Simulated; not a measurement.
## Charge state +1 of Li_i (void) in ZrO2 (P2_1/c)

How does the lattice of ZrO2 (P2_1/c) respond to Li_i (void) at charge +1, and which states lie at the filling edge? The model is a cell of 96 host atoms with 1 Li put in.

Main program and level: unnamed code; plane-wave PAW DFT, r2SCAN; relaxation and single points of a defect supercell at fixed charge in a uniform background.

## Step 1: The structure

The cell holds 97 atoms: 32 Zr, 64 O and 1 Li. Cell: a = 10.304 Å, b = 10.454 Å, c = 10.658 Å, α = 90.0°, β = 99.4°, γ = 90.0°. It derives from ZrO2 (space group P2_1/c). Nearest the centre at fractional (0.042, 0.491, 0.255): Li97 at 0.00 Å, Zr28 at 2.04 Å, O59 at 2.04 Å, O30 at 2.04 Å, O29 at 2.04 Å, O60 at 2.07 Å, O8 at 2.25 Å, Zr49 at 2.57 Å. The cell carries charge +1.

The host's dielectric constants go in as inputs: principal values (4.99, 5.46, 5.48) for the electrons alone, principal values (17.55, 22.75, 24.92) with the ions, computed on the host (DFPT, PBEsol, on the r2SCAN cell), and a cell off the functional's own equilibrium shifts the ionic part.

The cell's shortest repeat is 10.3 Å.

## Step 2: Relaxation, r2SCAN

Each atom starts 0.05 Å or so off its site in a random direction. Forces are taken at one point at (¼, ¼, ¼). The cell holds 1 electron fewer than the neutral one, with a uniform background that keeps it neutral on the whole.

qp1.relax/input.yaml reads:

```yaml
crystal:
  lattice:
    - [10.30448712, 0.0, 0.00352834]
    - [0.0, 10.45403705, 0.0]
    - [-1.74354127, 0.0, 10.51483505]
  atoms:
    - { symbol: Zr, position: [0.36192815, 0.47894413, 0.39512011] }
    - { symbol: Zr, position: [0.36192815, 0.27105587, 0.14512011] }
    - { symbol: Zr, position: [0.13807185, 0.22894413, 0.35487989] }
[... 1 atom line left out ...]
    - { symbol: O, position: [0.0346024, 0.08315554, 0.42201239] }
    - { symbol: O, position: [0.0346024, 0.16684446, 0.17201239] }
[... 1 atom line left out ...]
    - { symbol: O, position: [0.22480158, 0.37868602, 0.23895345] }
    - { symbol: O, position: [0.27519842, 0.12131398, 0.26104655] }
    - { symbol: O, position: [0.22480158, 0.37131398, 0.48895345] }
    - { symbol: O, position: [0.4653976, 0.33315554, 0.32798761] }
    - { symbol: O, position: [0.4653976, 0.41684446, 0.07798761] }
[... 6 atom lines left out ...]
    - { symbol: O, position: [0.27519842, 0.12868602, 0.51104655] }
[... 2 atom lines left out ...]
    - { symbol: O, position: [0.22480158, 0.37131398, 0.98895345] }
[... 3 atom lines left out ...]
    - { symbol: Zr, position: [0.36192815, 0.77105587, 0.14512011] }
    - { symbol: Zr, position: [0.13807185, 0.72894413, 0.35487989] }
    - { symbol: Zr, position: [0.13807185, 0.52105587, 0.10487989] }
    - { symbol: O, position: [0.0346024, 0.58315554, 0.42201239] }
    - { symbol: O, position: [0.0346024, 0.66684446, 0.17201239] }
    - { symbol: O, position: [0.27519842, 0.62868602, 0.01104655] }
    - { symbol: O, position: [0.22480158, 0.87868602, 0.23895345] }
    - { symbol: O, position: [0.27519842, 0.62131398, 0.26104655] }
    - { symbol: O, position: [0.22480158, 0.87131398, 0.48895345] }
[... 5 atom lines left out ...]
    - { symbol: Zr, position: [0.13807185, 0.52105587, 0.60487989] }
    - { symbol: O, position: [0.0346024, 0.58315554, 0.92201239] }
    - { symbol: O, position: [0.0346024, 0.66684446, 0.67201239] }
    - { symbol: O, position: [0.27519842, 0.62868602, 0.51104655] }
[... 5 atom lines left out ...]
    - { symbol: Zr, position: [0.86192815, 0.47894413, 0.39512011] }
    - { symbol: Zr, position: [0.86192815, 0.27105587, 0.14512011] }
[... 5 atom lines left out ...]
    - { symbol: O, position: [0.72480158, 0.37868602, 0.23895345] }
    - { symbol: O, position: [0.77519842, 0.12131398, 0.26104655] }
    - { symbol: O, position: [0.72480158, 0.37131398, 0.48895345] }
    - { symbol: O, position: [0.9653976, 0.33315554, 0.32798761] }
    - { symbol: O, position: [0.9653976, 0.41684446, 0.07798761] }
    - { symbol: Zr, position: [0.86192815, 0.47894413, 0.89512011] }
[... 8 atom lines left out ...]
    - { symbol: O, position: [0.72480158, 0.37131398, 0.98895345] }
    - { symbol: O, position: [0.9653976, 0.33315554, 0.82798761] }
    - { symbol: O, position: [0.9653976, 0.41684446, 0.57798761] }
[... 1 atom line left out ...]
    - { symbol: Zr, position: [0.86192815, 0.77105587, 0.14512011] }
    - { symbol: Zr, position: [0.63807185, 0.72894413, 0.35487989] }
    - { symbol: Zr, position: [0.63807185, 0.52105587, 0.10487989] }
[... 2 atom lines left out ...]
    - { symbol: O, position: [0.77519842, 0.62868602, 0.01104655] }
[... 1 atom line left out ...]
    - { symbol: O, position: [0.77519842, 0.62131398, 0.26104655] }
[... 1 atom line left out ...]
    - { symbol: O, position: [0.9653976, 0.83315554, 0.32798761] }
    - { symbol: O, position: [0.9653976, 0.91684446, 0.07798761] }
[... 6 atom lines left out ...]
    - { symbol: O, position: [0.77519842, 0.62868602, 0.51104655] }
[... 5 atom lines left out ...]
    - { symbol: Li, position: [0.042245, 0.490765, 0.254874] }
  host:
    repeats: [2, 2, 2]
    atoms:
      - { symbol: Zr, position: [0.7238563, 0.95788826, 0.79024022] }
      - { symbol: Zr, position: [0.7238563, 0.54211174, 0.29024022] }
      # ... 10 more atoms of the perfect host
total_charge: 1
basis:
  ecutwfc: 500
  xc_grid: 2
hamiltonian:
  xc: r2scan
  pseudopotentials: { kind: paw, paw: { folder: soft_1 } }
kpoints:
  mp_grid: { grid: [1, 1, 1], shift: [0.25, 0.25, 0.25] }
scf:
  occupations: { method: fixed }
  max_iter: 80
output:
  forces: true
  charged_corrections:
    epsilon: [[5.41, 0.0, 0.17], [0.0, 5.46, 0.0], [0.17, 0.0, 5.06]]
    static_epsilon: [[24.57, 0.0, 1.56], [0.0, 22.75, 0.0], [1.56, 0.0, 17.9]]
    defect_position: [0.042245, 0.490765, 0.254874]
relax:
  f_tol: 0.02
  max_steps: 80
  random_displacement: { amplitude: 0.05, seed: 7106 }
checkpoint:
  write: "../qp1.relax.run"
  compress: false
  write_wavefunctions: true
  write_every: 100000
```

Command:

```
> dft run input.yaml --threads 4 --pin off --max-ram 15073MiB --backend cpu --events-out ev --progress --plain --runs-dir out
```

Numbers of over 12 decimals in the logs are rounded to 6 here.

The log of the run:

```text
[... repeated set-up lines and file paths are left out, and long positions are rounded to six places ...]
Engine: dft, x86_64-unknown-linux-gnu
Pseudopotentials: kind: paw
Pseudopotential: Zr, paw, valence charge 12, recommended cutoff 500 eV (meta_gga), soft_1/Zr.paw
Pseudopotential: O, paw, valence charge 6, recommended cutoff 500 eV (meta_gga), soft_1/O.paw
Pseudopotential: Li, paw, valence charge 3, recommended cutoff 500 eV (meta_gga), soft_1/Li.paw
Functional definition: r2SCAN
  parameter k0 = 0.174
  parameter k1 = 0.065
  parameter a1 = 4.9479
  exchange = r2scan_x(k0 = k0, k1 = k1, a1 = a1)
  correlation = r2scan_c
Crystal: 97 atoms, lattice volume = 1132.759 Å³
Basis set: ecut = 500 eV, 28759 PW (Γ), exchange–correlation on 160×160×160 points (8 copies of the dense FFT grid, shifted against one another)
Bands: 482, of which v1, the nominal top of the filled ones, is band 385 counted from 1 (384 counted from 0)
Symmetry: 1 space group operations
k-points: 1
Non-local potential: Zr, projectors of the file, l = 0: 3, l = 1: 2, l = 2: 2, l = 3: 1
Non-local potential: O, projectors of the file, l = 0: 2, l = 1: 2, l = 2: 1
Non-local potential: Li, projectors of the file, l = 0: 3, l = 1: 2, l = 2: 1
PAW form: soft (Blöchl's): semilocal exchange-correlation on the pseudo side does not see the compensation charge
PAW frozen core: Zr, regenerated for the run's functional (the file was generated under x = pbe(κ = 0.804, μ = 0.219515), c = pbe(β = 0.066725))
PAW frozen core: O, regenerated for the run's functional (the file was generated under x = pbe(κ = 0.804, μ = 0.219515), c = pbe(β = 0.066725))
PAW one-centre angular grid: Zr, 590 points (default); XC on 160 Gauss nodes
PAW one-centre angular grid: O, 302 points (default); XC on 160 Gauss nodes
PAW one-centre angular grid: Li, 302 points (default); XC on 295 of its mesh's 2161 points in the sphere
Initial density: superposition of atomic densities (chi_scale 0.1, normalization cell, long waves kept (reshape's long-wave potential 0.20 eV rms))
Initial wavefunctions: pseudopotential atomic-orbital guess
Functional: x = r2scan, c = r2scan; τ floored in thin density (d = 2e-4 eV/Å³)
SCF iter   1: F=—  HF=-171035.859095 eV  |F-HF|=—  |Δ(HF+E_count)|=         —  Δρ=6.34e-2  dr2=4.66e1  dr2_τ=8.59e0  ethr=3.10e-3  ⟨swp⟩=6.0  Hψ=1321  notcnv=0  defer=94
preconditioner: auto → Resta (q_TF=auto, 2.558 Å⁻¹)  ε∞=3.7  [insulator: Δε(μ)=3.058 eV  Ē_g=17.845 eV  n_scr=316 (ndim 8)  ℏωp=29.3 eV  f_vac=0.000  ε∞_Penn≈3.7]
SCF iter   2: F=—  HF=-171036.662329 eV  |F-HF|=—  |Δ(HF+E_count)|=   8.03e-1  Δρ=3.62e-2  dr2=1.07e1  dr2_τ=1.40e0  ethr=3.10e-3  ⟨swp⟩=2.0  Hψ=774  notcnv=0  defer=93
SCF iter   3: F=—  HF=-171039.253269 eV  |F-HF|=—  |Δ(HF+E_count)|=    2.59e0  Δρ=1.42e-2  dr2=2.76e0  dr2_τ=2.21e-1  ethr=1.39e-3  ⟨swp⟩=3.0  Hψ=588  notcnv=0  defer=94
SCF iter   4: F=—  HF=-171039.173236 eV  |F-HF|=—  |Δ(HF+E_count)|=   8.00e-2  Δρ=3.27e-3  dr2=9.22e-2  dr2_τ=9.26e-3  ethr=3.58e-4  ⟨swp⟩=2.0  Hψ=767  notcnv=0  defer=95
SCF iter   5: F=—  HF=-171039.204744 eV  |F-HF|=—  |Δ(HF+E_count)|=   3.15e-2  Δρ=1.51e-3  dr2=2.17e-2  dr2_τ=2.50e-3  ethr=1.20e-5  ⟨swp⟩=2.0  Hψ=647  notcnv=0  defer=95
SCF iter   6: F=—  HF=-171039.203030 eV  |F-HF|=—  |Δ(HF+E_count)|=   1.71e-3  Δρ=5.05e-4  dr2=2.51e-3  dr2_τ=3.46e-4  ethr=2.82e-6  ⟨swp⟩=2.0  Hψ=647  notcnv=0  defer=95
SCF iter   7: F=—  HF=-171039.201159 eV  |F-HF|=—  |Δ(HF+E_count)|=   1.87e-3  Δρ=9.57e-5  dr2=9.12e-5  dr2_τ=1.23e-5  ethr=3.26e-7  ⟨swp⟩=2.0  Hψ=645  notcnv=0  defer=95
SCF iter   8: F=—  HF=-171039.201208 eV  |F-HF|=—  |Δ(HF+E_count)|=   4.98e-5  Δρ=5.02e-5  dr2=2.35e-5  dr2_τ=2.65e-6  ethr=1.18e-8  ⟨swp⟩=2.0  Hψ=741  notcnv=0  defer=95
SCF iter   9: F=-171039.201206 eV  HF=-171039.201206 eV  |F-HF|=1.64e-7  |Δ(HF+E_count)|=   2.06e-6  Δρ=1.27e-5  dr2=1.51e-6  dr2_τ=2.12e-7  ethr=1.30e-9  ⟨swp⟩=4.0  Hψ=1512  notcnv=0
SCF 1 converged in 9 iterations: F = -171039.201206 eV  dr2 = 1.51e-6
  greatest PAW one-centre occupation: 1.005 electrons in one spin orbital (limit 2), on the Zr atom at site 27 (counted from 0), in its partial waves of l = 0
relax step   1: F+E_penalty+E_count = -171039.20120605 eV  Δ(F+E_penalty+E_count) = +0.000e0 eV  max|allowed force component| = 4.592e0 eV/Å  Δτ_max = 0.0000 Å  (9 SCF iters, dr2 threshold 1.00e-5 eV, accepted)
[... the SCF cycles and remarks between the steps are left out from here to the last step ...]
relax step   2: F+E_penalty+E_count = -171041.76121094 eV  Δ(F+E_penalty+E_count) = -2.560e0 eV  max|allowed force component| = 1.389e0 eV/Å  Δτ_max = 0.1960 Å  (7 SCF iters, dr2 threshold 1.00e-4 eV, accepted)
relax step   3: F+E_penalty+E_count = -171042.67427253 eV  Δ(F+E_penalty+E_count) = -9.131e-1 eV  max|allowed force component| = 5.493e-1 eV/Å  Δτ_max = 0.1469 Å  (7 SCF iters, dr2 threshold 1.00e-4 eV, accepted)
relax step   4: F+E_penalty+E_count = -171042.76720007 eV  Δ(F+E_penalty+E_count) = -9.293e-2 eV  max|allowed force component| = 1.916e-1 eV/Å  Δτ_max = 0.0791 Å  (6 SCF iters, dr2 threshold 2.76e-5 eV, accepted)
relax step   5: F+E_penalty+E_count = -171042.77828547 eV  Δ(F+E_penalty+E_count) = -1.109e-2 eV  max|allowed force component| = 1.146e-1 eV/Å  Δτ_max = 0.0685 Å  (6 SCF iters, dr2 threshold 4.47e-6 eV, accepted)
relax step   6: F+E_penalty+E_count = -171042.78190833 eV  Δ(F+E_penalty+E_count) = -3.623e-3 eV  max|allowed force component| = 5.626e-2 eV/Å  Δτ_max = 0.0315 Å  (5 SCF iters, dr2 threshold 1.60e-6 eV, accepted)
relax step   7: F+E_penalty+E_count = -171042.78313731 eV  Δ(F+E_penalty+E_count) = -1.229e-3 eV  max|allowed force component| = 9.068e-3 eV/Å  Δτ_max = 0.0186 Å  (6 SCF iters, dr2 threshold 7.63e-7 eV, accepted)
iter 1 solved again at ethr=7.47e-12 eV; its pass at ethr=3.10e-3 eV (dr2=5.75e-8 eV) is discarded
SCF iter   1: F=—  HF=-171042.783137 eV  |F-HF|=—  |Δ(HF+E_count)|=         —  Δρ=2.49e-6  dr2=5.70e-8  dr2_τ=5.20e-9  ethr=7.47e-12  ⟨swp⟩=1.0  Hψ=1168  notcnv=0  defer=89
SCF iter   2: F=-171042.783137 eV  HF=-171042.783137 eV  |F-HF|=6.93e-9  |Δ(HF+E_count)|=   6.61e-9  Δρ=1.21e-6  dr2=1.51e-8  dr2_τ=1.53e-9  ethr=7.40e-12  ⟨swp⟩=3.0  Hψ=1256  notcnv=0
SCF 8 converged in 2 iterations: F = -171042.783137 eV  dr2 = 1.51e-8
relax step   8: F+E_penalty+E_count = -171042.78313733 eV  Δ(F+E_penalty+E_count) = -1.653e-8 eV  max|allowed force component| = 8.997e-3 eV/Å  Δτ_max = 0.0000 Å  (2 SCF iters, accepted)
NSCF: frozen V_eff on 1 k-points
the band table was solved once a step of the walk had ended and its energy, with any forces and stress, was formed, with the checks that follow a solve (2000 applications of the Hamiltonian). They found nothing against the state; [...]
iter 1 solved again at ethr=1.96e-12 eV; its pass at ethr=3.10e-3 eV (dr2=1.51e-8 eV) is discarded
SCF iter   1: F=—  HF=-171042.783137 eV  |F-HF|=—  |Δ(HF+E_count)|=         —  Δρ=1.21e-6  dr2=1.51e-8  dr2_τ=1.53e-9  ethr=1.96e-12  ⟨swp⟩=2.0  Hψ=1705  notcnv=0
SCF iter   2: F=-171042.783137 eV  HF=-171042.783137 eV  |F-HF|=3.06e-9  |Δ(HF+E_count)|=   5.15e-9  Δρ=7.56e-7  dr2=6.61e-9  dr2_τ=3.36e-10  ethr=1.96e-12  ⟨swp⟩=2.0  Hψ=871  notcnv=0
SCF 9 converged in 2 iterations: F = -171042.783137 eV  dr2 = 6.61e-9
NSCF: frozen V_eff on 1 k-points
the band table was solved once a step of the walk had ended and its energy, with any forces and stress, was formed, with the checks that follow a solve (1343 applications of the Hamiltonian). They found nothing against the state; [...]
SCF converged after 2 iterations
Free energy (F): -171042.783137 eV
Harris-Foulkes:  -171042.783137 eV  (|F-HF|=3.06e-9)
Internal energy: -171042.783137 eV  (E = F + TS)
E sigma→0 (E₀):  -171042.783137 eV
Fermi energy:    9.970872 eV
--- Per-component energies (eV) ---
  E_band       = -3678.288810
  E_kinetic    = 21042.319734
  E_local      = -39785.738880  (includes V_loc(G=0)·N_el)
  E_nonlocal   = 5574.038996
  E_hartree    = 13866.968173
  E_xc         = -9388.475007
  E_vxc        = -13116.471095  (∫ρ·V_xc dr)
  E_paw        = -105941.945118  (= ΣΔE_a)
  E_vpaw       = -5927.504704  (= ΣTr[D̂ρ^β])
  E_aug_tail   = 0.017075  (compensation charges beyond the density's cutoff)
  E_vtau       = 801.114588  (kinetic-family band-sum trace: ∫τ·v_τ [+ j·A + Jᵃ·Aᵃ] dr)
  E_ewald      = -56402.652141
  E_core_change = -7.315970  (= ΣΔE_core)
  E_smearing   = -0.000000  (= −TS)
  E_closure    = -0.000000  (closes the sum)
  E_deformation_potential = 20.274863  (in the stress; not in F)
  Σ components = -171042.783137   (vs F -171042.783137, Δ=0.00e0)
--- Forces (eV/Å), atoms counted from 1 ---
  atom   1  Zr    -0.00418121    -0.00427310    -0.00674791
  atom   2  Zr     0.00136177    -0.00252920    -0.00452353
  [... 5 atoms left out ...]
  atom   8  O      0.00282835     0.00011386     0.00505139
  [... 18 atoms left out ...]
  atom  27  Zr     0.00144851    -0.00458392    -0.00387248
  atom  28  Zr    -0.00857235     0.00121342    -0.00176068
  atom  29  O     -0.00695439     0.00894886     0.00752873
  atom  30  O      0.00060157    -0.00136567    -0.00037156
  [... 2 atoms left out ...]
  atom  33  O     -0.00060861     0.00605556     0.00133103
  [... 15 atoms left out ...]
  atom  49  Zr     0.00198625     0.00696132    -0.00363420
  [... 9 atoms left out ...]
  atom  59  O      0.00441124    -0.00365154     0.00585998
  atom  60  O     -0.00092725    -0.00381533    -0.00398478
  [... 36 atoms left out ...]
  atom  97  Li     0.00896257     0.00803206     0.00567694
  max |Σ_I F_I| component: 1.46e-3 eV/Å
--- Charged-cell corrections in eV (Makov–Payne, q = +1.000 e, ε = [[24.570, 0.000, 1.560], [0.000, 22.750, 0.000], [1.560, 0.000, 17.900]]) ---
  F (periodic)     = -171042.783137  (uncorrected; the corrections below are reported, never added to it)
  E_corr1          = +0.090423  (monopole, q²α_M/2ε̄L, of the cell on which ε is isotropic)
  F Makov-Payne    = -171042.692714  (F + E_corr1; no measured alignment; for a localised charge, not one spread in a band: unchecked)
  no potential alignment in this run, which stands beside a crystal: run the host's input off dft write-host-input, and read the two finished runs by dft place-levels (neither reads a slab, a wire or a sheet, whose cell leaves a vacuum)
--- Band table (eV) ---
  k-point 0: bands = ["-38.9810", "-38.9753", "-38.9561", "-38.9492", [... 474 left out ...] "17.5311", "17.5591", "17.6247", "17.6495"]
--- Relaxed structure (8 steps of the walk, 8 accepted, 0 SCFs on fresh bases) ---
  F+E_penalty+E_count = -171042.78313733 eV   max|allowed force component| = 8.997e-3 eV/Å
  atoms:
    - { symbol: Zr, position: [0.361427, 0.480475, 0.393962] }
    - { symbol: Zr, position: [0.361229, 0.271904, 0.144672] }
    [... 5 atoms left out ...]
    - { symbol: O, position: [0.215406, 0.384690, 0.237941] }
    [... 18 atoms left out ...]
    - { symbol: Zr, position: [0.139444, 0.730577, 0.353352] }
    - { symbol: Zr, position: [0.148259, 0.525884, 0.089899] }
    - { symbol: O, position: [0.033260, 0.575477, 0.415060] }
    - { symbol: O, position: [0.034953, 0.657572, 0.175068] }
    [... 2 atoms left out ...]
    - { symbol: O, position: [0.277787, 0.622910, 0.255733] }
    [... 15 atoms left out ...]
    - { symbol: Zr, position: [0.849284, 0.478679, 0.402134] }
    [... 9 atoms left out ...]
    - { symbol: O, position: [0.963446, 0.335337, 0.328987] }
    - { symbol: O, position: [0.969011, 0.420581, 0.083960] }
    [... 36 atoms left out ...]
    - { symbol: Li, position: [0.044071, 0.472649, 0.273122] }
```

Wall time 7 min (4 threads of Intel Xeon Platinum 8259CL at 2.50GHz (Skylake/Cascade Lake), shared host); peak memory 4.3 GiB.

The steps of the relaxation:

```tsv
step	energy less that of the first step (eV)	largest force component (eV/Å)
1	0.0000	4.5922
2	-2.5600	1.3891
3	-3.4731	0.5493
4	-3.5660	0.1916
5	-3.5771	0.1146
6	-3.5807	0.0563
7	-3.5819	0.0091
8	-3.5819	0.0090
```

The atoms that moved most (Å, from the sites as typed, ahead of the random displacement, the mean shift of all atoms taken out):

```tsv
atom	dx	dy	dz	length
Li97	-0.008	-0.189	0.195	0.272
Zr28	0.136	0.051	-0.154	0.212
Zr49	-0.138	-0.002	0.077	0.158
O31	0.067	0.052	-0.079	0.115
O8	-0.090	0.063	-0.008	0.111
O29	0.003	-0.080	-0.070	0.106
O30	0.003	-0.096	0.035	0.103
O60	0.032	0.040	0.066	0.083
```

The largest force component ends at 0.0090 eV/Å, within the tolerance of 0.02 eV/Å. The energy fell by 3.58 eV, counted from the randomly displaced start.

Neighbours of Li97 at the end:

```tsv
atom	distance (Å)
O59	1.807
O29	1.874
O8	2.078
O60	2.110
O30	2.192
Zr28	2.441
Zr49	2.612
Zr3	2.859
O10	2.891
O33	2.906
```

(Continued in part 2 of 2.)

[Logs are printed without paths, hosts, clocks, repeated set-up lines and the standing remarks that a program may print on its own settings, such as how far it seeks lower states.]

[Hosts, paths, dates, database ids (printed as entryN), source tags and the programs' standing remarks are cut or masked in the printed files.]

[A defect's name tells the site on which it was built; relaxed atoms can leave that site.]

[For some hosts the program warned that the k-mesh of the response run may be too coarse for force constants and the static dielectric constant; such warnings are not shown here.]
